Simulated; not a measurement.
# CrGe: which magnetic order is lowest

Wanted: the moments of CrGe and the energy of each order that was tried.

Calculated with an electronic-structure code; PBEsol; plane-wave spin-polarised DFT, collinear, default PAW files, self-consistent single point.

This is a report of a sequence of runs, with most program output left out.

**1. Starting point**

It takes space group P2_13 (No. 198, cubic). Conventional cell: a = 4.768 Å, b = 4.768 Å, c = 4.768 Å, α = 90.00°, β = 90.00°, γ = 90.00°. Nearest to Cr lie 7 Ge at 2.41 to 2.66 Å. Nearest to Ge lie 7 Cr at 2.41 to 2.66 Å. Farther neighbours are not listed.

**2. Order 1, typed as ferro ++++**

The first start has every moment pointing the same way.

The input, input.yaml:

```yaml
crystal:
  lattice:
    - [4.767543, 0.0, 0.0]
    - [0.0, 4.767543, 0.0]
    - [0.0, 0.0, 4.767543]
  atoms:
    - { symbol: Cr, position: [0.13713, 0.13713, 0.13713], spin: 2.5 }
    - { symbol: Cr, position: [0.36287, 0.86287, 0.63713], spin: 2.5 }
    - { symbol: Cr, position: [0.63713, 0.36287, 0.86287], spin: 2.5 }
    - { symbol: Cr, position: [0.86287, 0.63713, 0.36287], spin: 2.5 }
    - { symbol: Ge, position: [0.844875, 0.844875, 0.844875] }
    - { symbol: Ge, position: [0.655125, 0.155125, 0.344875] }
    - { symbol: Ge, position: [0.344875, 0.655125, 0.155125] }
    - { symbol: Ge, position: [0.155125, 0.344875, 0.655125] }
magnetization:
  spin_polarized: true
kpoints:
  mp_grid: { grid: [8, 8, 8] }
hamiltonian:
  xc: pbesol
scf:
  occupations: { method: fermi_dirac, width: 0.1 }
  lower_state_search: "off"
checkpoint:
  write: ground.run
  compress: false
  write_wavefunctions: false
  write_every: 100000
```

Command:

```bash
$ dft run input.yaml --threads 4 --pin off --max-ram 8192MiB --backend cpu --events-out ev --progress --plain --runs-dir out
```

Wall time 26 s (4 threads of Arm Neoverse V2, shared host); peak memory 0.78 GiB; 1.7 min of CPU time.

Site moment by atom:

```
atom  site moment (μB)
 Cr1             0.786
 Cr2             0.786
 Cr3             0.786
 Cr4             0.786
 Ge5            -0.032
 Ge6            -0.032
 Ge7            -0.032
 Ge8            -0.032
```

The run ends ferromagnetic, with moments up to 0.786 μB.

**3. Start 2: antiferro ++−−**

Opposed moments come next; the k mesh has the same density, so that energies compare.

Changes to input.yaml since step 2:

```diff
@@ -8,4 +8,4 @@
     - { symbol: Cr, position: [0.36287, 0.86287, 0.63713], spin: 2.5 }
-    - { symbol: Cr, position: [0.63713, 0.36287, 0.86287], spin: 2.5 }
-    - { symbol: Cr, position: [0.86287, 0.63713, 0.36287], spin: 2.5 }
+    - { symbol: Cr, position: [0.63713, 0.36287, 0.86287], spin: -2.5 }
+    - { symbol: Cr, position: [0.86287, 0.63713, 0.36287], spin: -2.5 }
     - { symbol: Ge, position: [0.844875, 0.844875, 0.844875] }
```

Elapsed: 1.9 min, on 4 threads; peak memory 1.9 GiB; 7.4 min of CPU time.

Site moment by atom:

```
atom  site moment (μB)
 Cr1             0.719
 Cr2             0.719
 Cr3            -0.720
 Cr4            -0.720
 Ge5             0.001
 Ge6             0.001
 Ge7            -0.001
 Ge8            -0.001
```

The run ends antiferromagnetic, with moments up to 0.720 μB, 4.41 meV an atom above the first run in free energy.

**4. Order 3, typed as antiferro q=(0,0,1/2) +−+−−++−**

Wavevectors q are in fractions of the reciprocal vectors of the first cell as typed.

This order needs a doubled cell of 16 atoms.

The input, input.yaml:

```yaml
crystal:
  lattice:
    - [4.767543, 0.0, 0.0]
    - [0.0, 4.767543, 0.0]
    - [0.0, 0.0, 9.535086]
  atoms:
    - { symbol: Cr, position: [0.13713, 0.13713, 0.068565], spin: 2.5 }
    - { symbol: Cr, position: [0.13713, 0.13713, 0.568565], spin: -2.5 }
    - { symbol: Cr, position: [0.36287, 0.86287, 0.318565], spin: 2.5 }
    - { symbol: Cr, position: [0.36287, 0.86287, 0.818565], spin: -2.5 }
    - { symbol: Cr, position: [0.63713, 0.36287, 0.431435], spin: -2.5 }
    - { symbol: Cr, position: [0.63713, 0.36287, 0.931435], spin: 2.5 }
    - { symbol: Cr, position: [0.86287, 0.63713, 0.181435], spin: 2.5 }
    - { symbol: Cr, position: [0.86287, 0.63713, 0.681435], spin: -2.5 }
    - { symbol: Ge, position: [0.844875, 0.844875, 0.4224375] }
    - { symbol: Ge, position: [0.844875, 0.844875, 0.9224375] }
    - { symbol: Ge, position: [0.655125, 0.155125, 0.1724375] }
    - { symbol: Ge, position: [0.655125, 0.155125, 0.6724375] }
    - { symbol: Ge, position: [0.344875, 0.655125, 0.0775625] }
    - { symbol: Ge, position: [0.344875, 0.655125, 0.5775625] }
    - { symbol: Ge, position: [0.155125, 0.344875, 0.3275625] }
    - { symbol: Ge, position: [0.155125, 0.344875, 0.8275625] }
magnetization:
  spin_polarized: true
kpoints:
  mp_grid: { grid: [8, 8, 4] }
hamiltonian:
  xc: pbesol
scf:
  occupations: { method: fermi_dirac, width: 0.1 }
  lower_state_search: "off"
checkpoint:
  write: ground.run
  compress: false
  write_wavefunctions: false
  write_every: 100000
```

Run time: 2.6 min. Hardware: 4 threads; peak memory 3.2 GiB.

Site moment by atom:

```
atom  site moment (μB)
 Cr1              0.61
 Cr2             -0.61
 Cr3              1.08
 Cr4             -1.08
 Cr5             -1.08
 Cr6              1.08
 Cr7              0.61
 Cr8             -0.61
 Ge9              0.01
Ge10             -0.01
Ge11             -0.02
Ge12              0.02
Ge13             -0.02
Ge14              0.02
Ge15             -0.01
Ge16              0.01
```

The run ends antiferromagnetic, with moments up to 1.08 μB, 0.842 meV an atom above the first run in free energy.

**5. Run 4 (antiferro q=(0,1/2,1/2) +−+−+−+−)**

This order needs a doubled cell of 16 atoms.

This run holds the same structure in another cell (b 4.768 → 9.535 Å, c 9.535 → 6.742 Å, α 90.0 → 45.0°).

The input, input.yaml:

```yaml
crystal:
  lattice:
    - [4.767543, 0.0, 0.0]
    - [0.0, 9.535086, 0.0]
    - [0.0, 4.767543, 4.767543]
  atoms:
    - { symbol: Cr, position: [0.13713, 0.0, 0.13713], spin: 2.5 }
    - { symbol: Cr, position: [0.13713, 0.5, 0.13713], spin: -2.5 }
    - { symbol: Cr, position: [0.36287, 0.11287, 0.63713], spin: 2.5 }
    - { symbol: Cr, position: [0.36287, 0.61287, 0.63713], spin: -2.5 }
    - { symbol: Cr, position: [0.63713, 0.75, 0.86287], spin: 2.5 }
    - { symbol: Cr, position: [0.63713, 0.25, 0.86287], spin: -2.5 }
    - { symbol: Cr, position: [0.86287, 0.13713, 0.36287], spin: 2.5 }
    - { symbol: Cr, position: [0.86287, 0.63713, 0.36287], spin: -2.5 }
    - { symbol: Ge, position: [0.844875, 0.0, 0.844875] }
    - { symbol: Ge, position: [0.844875, 0.5, 0.844875] }
    - { symbol: Ge, position: [0.655125, 0.905125, 0.344875] }
    - { symbol: Ge, position: [0.655125, 0.405125, 0.344875] }
    - { symbol: Ge, position: [0.344875, 0.25, 0.155125] }
    - { symbol: Ge, position: [0.344875, 0.75, 0.155125] }
    - { symbol: Ge, position: [0.155125, 0.844875, 0.655125] }
    - { symbol: Ge, position: [0.155125, 0.344875, 0.655125] }
magnetization:
  spin_polarized: true
kpoints:
  mp_grid: { grid: [8, 4, 8] }
hamiltonian:
  xc: pbesol
scf:
  occupations: { method: fermi_dirac, width: 0.1 }
  lower_state_search: "off"
checkpoint:
  write: ground.run
  compress: false
  write_wavefunctions: false
  write_every: 100000
```

Run time: 4.9 min. Hardware: 4 threads; peak memory 4.3 GiB.

Residual by cycle:

cycle, log10 residual and a bar from the least value:
```
        1        2.0 ##############################
        3        0.0 ######################
        6       -1.0 #################
        8        0.1 ######################
       11       -1.6 ##############
       13       -1.2 ################
       16       -3.1 ########
       18       -2.2 ############
       21       -2.9 #########
       23       -3.0 ########
       26       -4.9 
       28       -3.8 #####
```

The run was cut off at its time limit.

After 28 cycles the residual stands at 1.6e-4.

The program's message: “Error: SIGTERM received: cancelled by the caller after 28 completed SCF iterations”

**6. Energies of the orders**

Lowest of the starts tried; no proof of the ground state. Ranking, by row:

```
                   typed order        final state  order kept  energy over the lowest (meV an atom)  energy (meV a magnetic atom)  largest moment (μB)  net moment (μB a cell)  atoms
                    ferro ++++      ferromagnetic         yes                                     0                             0                0.786                   3.212      8
antiferro q=(0,0,1/2) +-+--++-  antiferromagnetic         yes                                 0.842                         1.684                1.082                       0     16
                antiferro ++--  antiferromagnetic         yes                                 4.412                         8.824                 0.72                  -0.002      8
```

**7. Check by the couplings**

Couplings from a run on the lowest state (constrained moments), the nearest shells, then any above a tenth of the largest J:

```
 pair  distance (Å)  mean J (meV)  range within the shell (meV)
Cr–Cr          2.92        -0.626                             0
Cr–Cr          4.34         0.156                             0
Cr–Cr          4.58         0.782                             0
Cr–Cr          4.77        -0.141                             0
Cr–Cr          5.59         0.133                             0
Cr–Cr          6.45         0.108                             0
Cr–Cr          6.61        0.0613                             0
Cr–Cr          6.74       -0.0426                          0.28
Cr–Cr          7.20        -0.169                             0
Cr–Cr          7.50        0.0903                             0
```

With E = −Σ J e·e over ordered pairs, summed pair by pair out to 8.63 Å, the orders cost (meV a magnetic atom):

```
                   typed order  self-consistent  from the couplings
                    ferro ++++              0.0                 0.0
antiferro q=(0,0,1/2) +-+--++-              1.7                 1.6
                antiferro ++--              8.8                 4.9
```

**8. Results**

| Quantity | Value |
| --- | --- |
| lowest state found | ferromagnetic (typed ferro ++++) |
| largest site moment in that state | 0.786 μB |
| net moment a cell in that state | 3.21 μB |
| next state | antiferromagnetic, 1.68 meV a magnetic atom higher |

What this shows: Of the runs that finished, the ferromagnetic state from the start «ferro ++++» lies lowest, with moments up to 0.786 μB, 1.7 meV a magnetic atom below the next, an antiferromagnetic state. The two lowest states lie so close that the mesh, the functional or spin–orbit coupling could swap them. A coupling run on the lowest state with moments reads a negative rotation (-3.6 meV a cell at q = (0.00, 0.38, 0.25) of its cell, a point of a coarse mesh), so another order, collinear or not, may lie lower; for orders in the ranking the self-consistent energies outweigh this reading. The couplings rank the orders as the self-consistent runs do; the largest miss is 3.90 meV, on an order at 8.82 meV. Not in the ranking, since the run did not finish: «antiferro q=(0,1/2,1/2) +−+−+−+−». These are free energies at a smearing of 0.1 eV; extrapolated to zero width the step to the next state is 2.71 meV a magnetic atom.

**Limits.** Only free energies at a smearing of 0.1 eV are compared; with states at the Fermi level the differences shift at zero width. Only 3 distinct end states were reached, which is no proof of the ground state: further patterns and wavevectors are not in the ranking. The cell is a computed entry of a database, at its computed volume; whether it is the phase that this substance takes at low temperature was not checked, so the results belong to this structure alone. The program's own search for lower states was off in the run that this rests on.

[Logs and program files are shortened in this print: banners, set-up blocks, solver, clock and traceback lines can be left out without a mark of their own.]

[Logs are printed without paths, hosts, clocks, repeated set-up lines and the standing remarks that a program may print on its own settings, such as how far it seeks lower states.]

[Hosts, paths, dates, database ids (printed as entryN), source tags and the programs' standing remarks are cut or masked in the printed files.]

[Where a cell is said to come from a database of computed structures, the database is the Materials Project.]
